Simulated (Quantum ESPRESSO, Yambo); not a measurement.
# Quasiparticle gap of TlBr (Pm-3m) in Yambo, part 2 of 3

How does a plane-wave GW calculation on TlBr (Pm-3m) run from the first input to the gap?

Quantum ESPRESSO 7.5 and Yambo 5.3.0; PBE and many-body steps on it, plane waves. Known limits of the many-body steps: not at the basis limit; coarse k mesh.

So far. Step 2 (Ground state): The gap is indirect, with the least direct gap 0.40 eV higher. Step 3 (Bands along the symmetry lines): The gap is 1.252 eV, as in the run before at this level.

## 4. Empty states on the mesh, 4×4×4 mesh, 252 bands

Level of this step: DFT, PBE with spin-orbit coupling, plane waves, norm-conserving pseudopotentials (Quantum ESPRESSO).

The sums over transitions need many empty states on a uniform mesh; this step solves for them.

pw.in

```
&control
  calculation = 'nscf'
  prefix = 'x'
  outdir = 'o'
  pseudo_dir = 'pseudo'
/
&system
  ibrav = 0
  nat = 2
  ntyp = 2
  ecutwfc = 76.0
  nbnd = 252
  force_symmorphic = .true.
  noncolin = .true.
  lspinorb = .true.
/
&electrons
  conv_thr = 1e-9
  electron_maxstep = 80
  diago_full_acc = .true.
  diago_thr_init = 5e-6
/
ATOMIC_SPECIES
  Tl 204.38 Tl.upf
  Br 79.904 Br.upf
CELL_PARAMETERS angstrom
  3.9800000000 0.0000000000 0.0000000000
  0.0000000000 3.9800000000 0.0000000000
  0.0000000000 0.0000000000 3.9800000000
ATOMIC_POSITIONS crystal
  Tl 0.0000000000 0.0000000000 0.0000000000
  Br 0.5000000000 0.5000000000 0.5000000000
K_POINTS automatic
  4 4 4 0 0 0
```

Started as:

```
$ OMP_NUM_THREADS=1 mpirun -n 4 pw.x -nk 4 -in pw.in > pw.out
```

Log:

```text
[banner, memory and clock lines left out]
Program PWSCF v.7.5 starts

     Atomic positions and unit cell read from directory:
     o/x.save/

     Message from routine setup:
     using ibrav=0 with symmetry is DISCOURAGED, use correct ibrav instead

     G-vector sticks info

     bravais-lattice index     =            0
     lattice parameter (alat)  =       7.5211  a.u.
     unit-cell volume          =     425.4473 (a.u.)^3
     number of atoms/cell      =            2
     number of atomic types    =            2
     number of electrons       =        38.00
     number of Kohn-Sham states=          252
     kinetic-energy cutoff     =      76.0000  Ry
     charge density cutoff     =     304.0000  Ry
     Exchange-correlation= PBE
                           (   1   4   3   4   0   0   0)
     Non magnetic calculation with spin-orbit

     celldm(1)=   7.521110  celldm(2)=   0.000000  celldm(3)=   0.000000
     celldm(4)=   0.000000  celldm(5)=   0.000000  celldm(6)=   0.000000

     crystal axes: (cart. coord. in units of alat)
               a(1) = (   1.000000   0.000000   0.000000 )
               a(2) = (   0.000000   1.000000   0.000000 )
               a(3) = (   0.000000   0.000000   1.000000 )

     reciprocal axes: (cart. coord. in units 2 pi/alat)
               b(1) = (  1.000000  0.000000  0.000000 )
               b(2) = (  0.000000  1.000000  0.000000 )
               b(3) = (  0.000000  0.000000  1.000000 )
     Pseudo is Norm-conserving + core correction, Zval = 21.0
     Generated using ONCVPSP code by D. R. Hamann
     Using radial grid of 2130 points, 10 beta functions with:
     Pseudo is Norm-conserving + core correction, Zval = 17.0
     Generated using ONCVPSP code by D. R. Hamann
     Using radial grid of 1110 points, 10 beta functions with:
     Tl               21.00   204.38000     Tl( 1.00)
     Br               17.00    79.90400     Br( 1.00)

     48 Sym. Ops., with inversion, found

   Cartesian axes

     site n.     atom                  positions (alat units)
         1        Tl     tau(   1) = (   0.0000000   0.0000000   0.0000000  )
         2        Br     tau(   2) = (   0.5000000   0.5000000   0.5000000  )

     number of k points=    10
                       cart. coord. in units 2pi/alat
        k(    1) = (   0.0000000   0.0000000   0.0000000), wk =   0.0156250
        k(    2) = (   0.0000000   0.0000000   0.2500000), wk =   0.0937500
        k(    3) = (   0.0000000   0.0000000  -0.5000000), wk =   0.0468750
[...]
k(    9) = (   0.2500000  -0.5000000  -0.5000000), wk =   0.0937500
        k(   10) = (  -0.5000000  -0.5000000  -0.5000000), wk =   0.0156250

     Dense  grid:    38089 G-vectors     FFT dimensions: (  45,  45,  45)

     The potential is recalculated from file :
     o/x.save/charge-density

     Starting wfcs are   44 randomized atomic wfcs +  208 random wfcs

     Band Structure Calculation

     End of band structure calculation

          k = 0.0000 0.0000 0.0000 (  4729 PWs)   bands (ev):

  -117.5246-117.5246 -77.7633 -77.7633 -57.5537 -57.5537 -57.5537 -57.5537
   -52.6047 -52.6047 -52.6047 -52.6047 -51.5201 -51.5201 -51.5199 -51.5199
   -51.5199 -51.5199  -6.2316  -6.2316  -3.7440  -3.7440  -3.7440  -3.7440
    -1.5953  -1.5953  -1.5953  -1.5953  -1.4765  -1.4765   2.9109   2.9109
[...]
[... 20 further rows ...]
[...]
84.7582  84.7582  87.0189  87.0189

          k = 0.0000 0.0000 0.2500 (  4757 PWs)   bands (ev):

  -117.5246-117.5246 -77.7633 -77.7633 -57.5539 -57.5539 -57.5537 -57.5537
[...]
[... 20 further rows ...]
[...]
84.8361  84.8361  85.0781  85.0781

          k = 0.0000 0.0000-0.5000 (  4748 PWs)   bands (ev):

  -117.5246-117.5246 -77.7634 -77.7634 -57.5541 -57.5541 -57.5537 -57.5537
[...]
30.1748  30.1748  31.1492  31.1492  31.5821  31.5821  32.4286  32.4286
     [... 20 further rows ...]
    80.0382  80.0382  81.4390  81.4390  81.5211  81.5211  81.6661  81.6661
    82.3962  82.3962  83.2237  83.2237

          k = 0.0000 0.2500 0.2500 (  4741 PWs)   bands (ev):

     [... further k-points ...]

     highest occupied, lowest unoccupied level (ev):     7.5656    8.8171

     XML data file, pseudopotentials, collected wavefunctions
```

Wall time 90 s (4 MPI ranks of Arm Neoverse V1, shared host); peak memory 1 GiB; 6 min of CPU time.

Numbers from this step:

- gap: 1.252 eV
- k of the valence top: 0, 0, -0.5
- k of the conduction bottom: -0.5, -0.5, -0.5
- least direct gap: 1.652 eV
- k points computed: 10
- lowest point of the top converged band, above the valence top: 74.9385 eV

On this mesh the gap is 1.252 eV.

## 5. Conversion and set-up

This step: Yambo 5.3.0; conversion and set-up on PBE with spin-orbit coupling, plane waves, norm-conserving pseudopotentials.

The states are converted to the many-body program's format and the q mesh is built.

Started as:

```
$ (cd o/x.save; p2y > p2y.log; mv SAVE ../..); yambo > setup.log
```

Log:

```text
 Yambo, version 5.3.0

 [02] CORE Variables Setup
 =========================

  [02.01] Unit cells
  ==================

  Cell kind             :  CUB
  Atoms in the cell     :  Tl  Br
  number of Tl atoms    :  1
  number of Br atoms    :  1

  List of atomic masses
  Mass of Tl    :  204.3800
  Mass of Br    :  79.90400

  List of atomic coordinates    : [cc]
  Tl1       :  0.000000  0.000000  0.000000  order 1
  Br1       :  3.760555  3.760555  3.760555  order 2

  Alat factors          :  7.521110  7.521110  7.521110 [a.u.]
  Direct lattice volume :  425.4473 [a.u.]
  Direct lattice vectors:  A[ 1 ]  A[ 2 ]  A[ 3 ]
   A[ 1 ]:  1.000000  0.000000  0.000000  [iru]
   7.521110  0.000000  0.000000  [cc]
   A[ 2 ]:  0.000000  1.000000  0.000000  [iru]
   0.000000  7.521110  0.000000  [cc]
   A[ 3 ]:  0.000000  0.000000  1.000000  [iru]
   0.000000  0.000000  7.521110  [cc]

  Recip. lattice volume :  0.583034 [a.u.]
  Recip. lattice vectors:  B[ 1 ]  B[ 2 ]  B[ 3 ]
   B[ 1 ]:  1.000000  0.000000  0.000000  [iku]
   0.835407  0.000000  0.000000  [cc]
   B[ 2 ]:  0.000000  1.000000  0.000000  [iku]
   0.000000  0.835407  0.000000  [cc]
   B[ 3 ]:  0.000000  0.000000  1.000000  [iku]
   0.000000  0.000000  0.835407  [cc]

  [02.02] Symmetries
  ==================

  Inversion symmetry    : yes
  Spatial inversion     : yes
  Inversion index       :  25
  K-space Time-reversal : no
  Magnetic symmetries   : no
  Group table correct   : yes
  Symmetries units      :  [cc]

   [S  1]:  1.000000  0.000000  0.000000  0.000000  1.000000  0.000000  0.000000  0.000000  1.000000
   [S  2]: -1.000000  0.000000  0.000000  0.000000 -1.000000  0.000000  0.000000  0.000000  1.000000
   [S  3]: -1.000000  0.000000  0.000000  0.000000  1.000000  0.000000  0.000000  0.000000 -1.000000
[...]
[... 36 further rows ...]
   [S 47]:  0.000000  1.000000  0.000000  0.000000  0.000000 -1.000000  1.000000  0.000000  0.000000
   [S 48]:  0.000000 -1.000000  0.000000  0.000000  0.000000  1.000000  1.000000  0.000000  0.000000

  [02.03] Reciprocal space
  ========================

  nG shells         :   366
  nG charge         :   38089
  nG WFs            :   6015
  nC WFs            :   4782
  G-vecs. in first 36 shells:  [ Number ]
     1    7   19   27   33   57   81   93  123
    147   171   179   203   251   257   305   341   365
    389   437   461   485   515   587   619   691   739
[...]
...
  Shell energy in first 36 shells:  [ mHa ]
[...]
6979.04      7327.99      7676.95      8374.85      8723.80      9072.76      9421.71      10119.6      10468.6
    11166.5      11515.4      11864.4      12213.3      12562.3      12911.2      13260.2      13958.1      14307.0
  ...

  [02.04] K-grid lattice
  ======================

  Compatible Grid is   : 3D
  Base K vectors       :  K_min[ 1 ]  K_min[ 2 ]  K_min[ 3 ]
[...]
BZ  K-points                                      :   64

  K/Q-points units:
  rlu = crystal or reduced units; cc = cartesian coordinates; iku = interal k-units

  K [ 1]         [rlu]:  0.000000  0.000000  0.000000
         WF components:   4729
  K [ 2]         [rlu]:  0.000000  0.000000  0.250000
         WF components:   4757
  K [ 3]         [rlu]:  0.000000  0.000000 -0.500000
         WF components:   4748
[...]
K [ 8]         [rlu]:  0.250000  0.250000 -0.500000
[...]
K [ 9]         [rlu]:  0.250000 -0.500000 -0.500000
         WF components:   4736
  K [10]         [rlu]: -0.500000 -0.500000 -0.500000
         WF components:   4776

  [02.05] Energies & Occupations
  ==============================

  [X] === General ===
  [X] Electronic Temperature                        :  0.000000  0.000000 [eV K]
  [X] Bosonic    Temperature                        :  0.000000  0.000000 [eV K]
  [X] Finite Temperature mode                       : no
  [X] El. density                                   :  0.60275E+24 [cm-3]
  [X] Fermi Level                                   :  7.565576 [eV]

  [X] === Gaps and Widths ===
  [X] Conduction Band Min                           :  1.251539 [eV]
  [X] Valence Band Max                              :  0.000000 [eV]
  [X] Filled Bands                                  :   38
  [X] Empty Bands                                   :   39  252
  [X] Direct Gap                                    :  1.652492 [eV]
  [X] Direct Gap localized at k                     :  3
  [X] Indirect Gap                                  :  1.251539 [eV]
  [X] Indirect Gap between kpts                     :   3  10
  [X] Last valence band width                       :  1.849228 [eV]
  [X] 1st conduction band width                     :  4.390725 [eV]

  E @ K [ 1]:  [eV]
  -125.0901 -125.0901  -85.3289  -85.3289  -65.1193  -65.1193  -65.1193  -65.1193
  -60.17029 -60.17029 -60.17029 -60.17029 -59.08565 -59.08565 -59.08551 -59.08551
  -59.08551 -59.08551 -13.79723 -13.79723 -11.30956 -11.30956 -11.30956 -11.30956
[...]
occ @ K [ 1]
[...]
E @ K [ 2]:  [eV]
[...]
occ @ K [ 2]
[...]
E @ K [ 3]:  [eV]
[...]
occ @ K [ 3]
[...]
E @ K [ 8]:  [eV]
[...]
occ @ K [ 8]
[...]
E @ K [ 9]:  [eV]
[...]
occ @ K [ 9]
[...]
E @ K [10]:  [eV]
[...]
occ @ K [10]
[...]
0.000000  0.000000  0.000000  0.000000  0.000000  0.000000  0.000000  0.000000
   0.000000  0.000000  0.000000  0.000000  0.000000  0.000000  0.000000  0.000000

 [03] Transferred momenta grid and indexing
 ==========================================

 IBZ Q-points                                      :  10
 BZ  Q-points                                      :   64

 K/Q-points units:
 rlu = crystal or reduced units; cc = cartesian coordinates; iku = interal k-units

 Q [ 1]         [rlu]:  0.000000  0.000000  0.000000
 Q [ 2]         [rlu]:  0.000000  0.000000  0.250000
 Q [ 3]         [rlu]:  0.000000  0.000000 -0.500000
[...]
Q [ 8]         [rlu]:  0.250000  0.250000 -0.500000
 Q [ 9]         [rlu]:  0.250000 -0.500000 -0.500000
 Q [10]         [rlu]: -0.500000 -0.500000 -0.500000

  [03.01] X indexes
  =================

   [03.01.01] Sigma indexes
   ========================

 [06] Game Over & Game summary
```

(Continued in part 3 of 3.)

[Paths, hosts, dates, memory and timing lines, banners, echoed tables and standing remarks are left out of the program output.]

[Logs are printed without paths, hosts, clocks, repeated set-up lines and the standing remarks that a program may print on its own settings, such as how far it seeks lower states.]

[Runs of the session that timed out or met a known fault of the program may be left out.]

[Hosts, paths, dates, database ids (printed as entryN), source tags and the programs' standing remarks are cut or masked in the printed files.]
